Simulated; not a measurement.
# Mg2Ge (Fm-3m): the dielectric response by several routes

Wanted: ε∞ of Mg2Ge (Fm-3m) from perturbation theory, a sum over states and the RPA step of G0W0, with cost.

Method: linear response on PBE, plane waves, PAW.

Report form: the programs' logs are mostly left out.

The database entry behind the starting cell differs from later determinations by our own check (0.1 to 0.3 % short, probably kX units), so it need not match the best structure at ambient conditions.

### 1. The structure

It takes space group Fm-3m (No. 225, cubic). Conventional cell: a = 6.378 Å, b = 6.378 Å, c = 6.378 Å, α = 90.00°, β = 90.00°, γ = 90.00°. Nearest to Mg lie 4 Ge at 2.76 Å. Ge has 8 Mg at 2.76 Å nearest. Farther neighbours are not listed.

The cell and positions come from the Crystallography Open Database and are kept as given unless a step says otherwise.

### 2. Response to a homogeneous field

The response to a uniform field gives ε∞, a yardstick for the screening that GW builds on its mesh.

This step: dielectric response by perturbation theory, PBE, plane waves, PAW; PAW set soft_1.

File input.yaml:

```yaml
crystal:
  lattice:
    - [0.0, 3.189, 3.189]
    - [3.189, 0.0, 3.189]
    - [3.189, 3.189, 0.0]
  atoms:
    - { symbol: Mg, position: [0.25, 0.25, 0.25] }
    - { symbol: Mg, position: [0.75, 0.75, 0.75] }
    - { symbol: Ge, position: [0.0, 0.0, 0.0] }
kpoints:
  mp_grid: { grid: [6, 6, 6] }
hamiltonian:
  xc: pbe
  pseudopotentials: { kind: paw, paw: { folder: soft_1 } }
scf:
  occupations: { method: fixed }
dielectric: {}
```

The run is started by

```sh
> dft run input.yaml --threads 24 --pin off --max-ram 82944MiB --backend cuda --events-out ev --progress --plain --runs-dir out --devices 1 --max-vram 78GiB
```

It took 9.3 s on 1 × NVIDIA GB200 (shared by 2 runs) with 24 threads of Arm Neoverse V2, shared host; peak memory 1.5 GiB; 33 s of CPU time.

Numbers from this step:

```yaml
stated_error_of_eps_infinity: 0.055
```

One over ε∞ averages 0.06, well under the quarter of exact exchange in PBE0, which by this rule of thumb may open the gap too far.

High-frequency dielectric tensor:

```
16.42  0.00  0.00
 0.00 16.42  0.00
 0.00  0.00 16.42
```

Born effective charge (e), principal values of the symmetric part by kind of site:

| atom | atoms with these values | low | middle | high | mean |
| --- | --- | --- | --- | --- | --- |
| Mg1 | 2 | 1.81 | 1.81 | 1.81 | 1.81 |
| Ge3 | 1 | -3.62 | -3.62 | -3.62 | -3.62 |

In full for Mg1:

```
1.81 0.00 0.00
0.00 1.81 0.00
0.00 0.00 1.81
```

### 3. Independent-particle spectrum

The independent-particle spectrum shows where the oscillator strength lies, before excitons and local fields.

This step: independent-particle optics on PBE, plane waves, PAW; PAW set soft_1.

input.yaml: that of step 2 with these lines changed.

```diff
@@ -16,2 +16,4 @@
   occupations: { method: fixed }
-dielectric: {}
+  n_extra_bands: 44
+output:
+  optics: { e_range: [0, 25], de: 0.1, sigma: 0.2 }
```

Wall time 2.3 s (1 × NVIDIA GB200 (shared by 2 runs) with 24 threads); peak memory 1.4 GiB; 13 s of CPU time.

Numbers from this step:

```
ε∞ without local fields (xx, yy, zz)                                   : 17.71, 17.71, 17.71
electrons in the f-sum (xx, yy, zz)                                    : 13.25, 13.25, 13.25
bands in the explicit sum (the static value is completed to all bands) : 61
```

The sum gives ε∞ = 17.71 without local fields.

The ε₂, xx=yy=zz has structure finer than the step of the table below, so its rows give means over 1 eV, whole bins alone (the curve runs from 0 to 25 eV). Peaks (eV: height): 2.7: 56.9.

Independent particles, no local fields, Gaussian width 0.2 eV. ε₂, xx=yy=zz against photon energy; means over each step:

| photon energy (eV) | ε₂, xx=yy=zz |
| --- | --- |
| 1 | 0.494 |
| 2 | 17.8 |
| 3 | 36.2 |
| 4 | 11.9 |
| 5 | 5.00 |
| 6 | 2.28 |
| 7 | 1.12 |
| 8 | 0.615 |
| 9 | 0.341 |
| 10 | 0.230 |
| 11 | 0.182 |
| 12 | 0.148 |
| 13 | 0.129 |
| 14 | 0.167 |
| 15 | 0.123 |
| 16 | 0.0913 |
| 17 | 0.0729 |
| 18 | 0.0666 |
| 19 | 0.0622 |
| 20 | 0.0484 |
| 21 | 0.0294 |
| 22 | 0.0234 |
| 23 | 0.0162 |
| 24 | 0.0154 |

The loss function, xx=yy=zz has structure finer than the step of the table below, so its rows give means over 1 eV, whole bins alone (the curve runs from 0 to 25 eV). Peaks (eV: height): 12.9: 7.54.

Independent particles, no local fields, Gaussian width 0.2 eV. Loss function, xx=yy=zz against photon energy; means over each step:

| photon energy (eV) | loss function, xx=yy=zz |
| --- | --- |
| 1 | 8.4e-4 |
| 2 | 0.0106 |
| 3 | 0.0262 |
| 4 | 0.0434 |
| 5 | 0.0612 |
| 6 | 0.0778 |
| 7 | 0.0969 |
| 8 | 0.125 |
| 9 | 0.181 |
| 10 | 0.345 |
| 11 | 0.871 |
| 12 | 3.08 |
| 13 | 6.43 |
| 14 | 3.01 |
| 15 | 1.75 |
| 16 | 0.775 |
| 17 | 0.406 |
| 18 | 0.270 |
| 19 | 0.210 |
| 20 | 0.144 |
| 21 | 0.0748 |
| 22 | 0.0517 |
| 23 | 0.0321 |
| 24 | 0.0274 |

Independent particles, no local fields, Gaussian width 0.2 eV. Table of ε₁, xx=yy=zz by photon energy:

| photon energy (eV) | ε₁, xx=yy=zz |
| --- | --- |
| 0.0 | 17.7 |
| 0.5 | 18.3 |
| 1.0 | 21.0 |
| 1.5 | 27.5 |
| 2.0 | 31.7 |
| 2.5 | 31.9 |
| 3.0 | -17.3 |
| 3.5 | -11.3 |
| 4.0 | -11.8 |
| 4.5 | -8.64 |
| 5.0 | -7.62 |
| 5.5 | -6.08 |
| 6.0 | -4.83 |
| 6.5 | -4.05 |
| 7.0 | -3.17 |
| 7.5 | -2.59 |
| 8.0 | -2.13 |
| 8.5 | -1.69 |
| 9.0 | -1.33 |
| 9.5 | -1.04 |
| 10.0 | -0.794 |
| 10.5 | -0.601 |
| 11.0 | -0.433 |
| 11.5 | -0.296 |
| 12.0 | -0.186 |
| 12.5 | -0.0617 |
| 13.0 | 0.0270 |
| 13.5 | 0.134 |
| 14.0 | 0.168 |
| 14.5 | 0.184 |
| 15.0 | 0.240 |
| 15.5 | 0.288 |
| 16.0 | 0.335 |
| 16.5 | 0.380 |
| 17.0 | 0.421 |
| 17.5 | 0.459 |
| 18.0 | 0.495 |
| 18.5 | 0.520 |
| 19.0 | 0.542 |
| 19.5 | 0.564 |
| 20.0 | 0.578 |
| 20.5 | 0.603 |
| 21.0 | 0.630 |
| 21.5 | 0.652 |
| 22.0 | 0.674 |
| 22.5 | 0.691 |
| 23.0 | 0.712 |
| 23.5 | 0.733 |
| 24.0 | 0.750 |
| 24.5 | 0.771 |
| 25.0 | 0.793 |

### 4. RPA screening from the G0W0 run

G0W0 replaces the xc potential by the self-energy, built once from these orbitals. Only a window of levels is corrected, while the sums run over the empty bands that the input names. This step takes PAW set soft_1 files.

This step: G0W0 on PBE, plane waves, PAW; PAW set soft_1.

input.yaml, the sections that differ from step 3:

```yaml
kpoints:
  mp_grid: { grid: [4, 4, 4] }
scf:
  occupations: { method: fixed }
gw:
  n_empty_bands: 416
  ecut_chi: 200.0
  qp_bands: [v2, c2]
  qp_kpoints: band_edges
  screening: { model: contour_deformation }
# crystal, hamiltonian: as in step 3
# output: removed
```

Elapsed: 3.9 s, on 1 × NVIDIA GB200 (shared by 2 runs) with 24 threads; peak memory 1.5 GiB.

This step gave:

```yaml
bands_summed: 433
rpa_eps_infinity_on_this_mesh_eigenvalues: 37.81, 37.81, 37.81
plane_waves_in_the_screening_matrix: 411
g0w0_gap_on_the_mesh: 0.5186 eV
k_of_the_valence_top: 0, 0, 0
k_of_the_conduction_bottom: 0, -0.5, -0.5
starting_gap_on_the_mesh: 0.1062 eV
least_direct_g0w0_gap_on_the_computed_points: 1.604 eV
```

The gap on the mesh goes from 0.11 eV to 0.52 eV, a correction of +0.41 eV. Between the two edge states, bare exchange in place of the xc potential would open the gap by 4.61 eV, and correlation takes back 4.20 eV.

Mean over the mesh in bins of 0.25 1/Å. The static inverse dielectric function, diagonal by length of q+G:

| length of q+G (Å⁻¹) | static inverse dielectric function, diagonal |
| --- | --- |
| 0.45 | 0.154 |
| 0.79 | 0.246 |
| 1.08 | 0.326 |
| 1.25 | 0.397 |
| 1.50 | 0.470 |
| 1.77 | 0.560 |
| 1.98 | 0.622 |
| 2.24 | 0.683 |
| 2.50 | 0.740 |
| 2.76 | 0.787 |
| 3.00 | 0.827 |
| 3.25 | 0.866 |
| 3.52 | 0.898 |
| 3.75 | 0.917 |
| 3.99 | 0.933 |
| 4.27 | 0.947 |
| 4.51 | 0.956 |
| 4.73 | 0.963 |
| 4.99 | 0.969 |
| 5.26 | 0.974 |
| 5.50 | 0.978 |
| 5.74 | 0.981 |
| 6.00 | 0.984 |
| 6.25 | 0.987 |
| 6.49 | 0.989 |
| 6.75 | 0.991 |
| 7.01 | 0.992 |
| 7.18 | 0.993 |

### 5. The values together

Times are wall times on 1 × NVIDIA GB200 (shared by 2 runs) with 24 threads of Arm Neoverse V2, shared host, good to a factor of about two.

| method | mesh | ε∞, low | middle | high | mean | time |
| --- | --- | --- | --- | --- | --- | --- |
| perturbation theory (local fields and xc kernel) | 6×6×6 (response on 512 points) | 16.42 | 16.42 | 16.42 | 16.42 | 9.3 s |
| sum over states (no local fields) | 6×6×6 | 17.71 | 17.71 | 17.71 | 17.71 | 2.3 s |
| RPA with local fields, on the GW mesh | 4×4×4 | 37.81 | 37.81 | 37.81 | 37.81 | 3.9 s |

### 6. What came out

```yaml
perturbation_theory_local_fields_and_xc_kernel: 16.42, 16.42, 16.42
sum_over_states_no_local_fields: 17.71, 17.71, 17.71
rpa_with_local_fields_on_the_gw_mesh: 37.81, 37.81, 37.81
```

Mean Born effective charge: Mg1 1.81, Ge3 -3.62 e. The ε₂, xx=yy=zz has its highest peak at 2.7 eV. The loss function, xx=yy=zz has its highest peak at 12.9 eV. The sum without local fields gives 17.71 in the mean against 16.42 by perturbation theory; local fields lower ε∞ and the xc kernel gives part of it back, though the sum also carries the error of its own mesh. The RPA values on the 4×4×4 mesh average 2.30 times those of perturbation theory (means 37.81 and 16.42). Without the xc kernel RPA should lie a little lower; it lies higher here. Perturbation theory sums its response on a denser mesh of its own, so the coarser sum of the GW run is the likely cause. PBE usually puts the gap too low, which tends to raise ε∞. Ions are clamped, so the lattice part of the static constant is not in these numbers.

[Paths, hosts, dates, memory and timing lines, banners, echoed tables and standing remarks are left out of the program output.]

[Logs are printed without paths, hosts, clocks, repeated set-up lines and the standing remarks that a program may print on its own settings, such as how far it seeks lower states.]

[Runs of the session that timed out or met a known fault of the program may be left out.]

[Cells called generated may have been cut or substituted from an entry of the Crystallography Open Database or the Materials Project.]

[Hosts, paths, dates, database ids (printed as entryN), source tags and the programs' standing remarks are cut or masked in the printed files.]
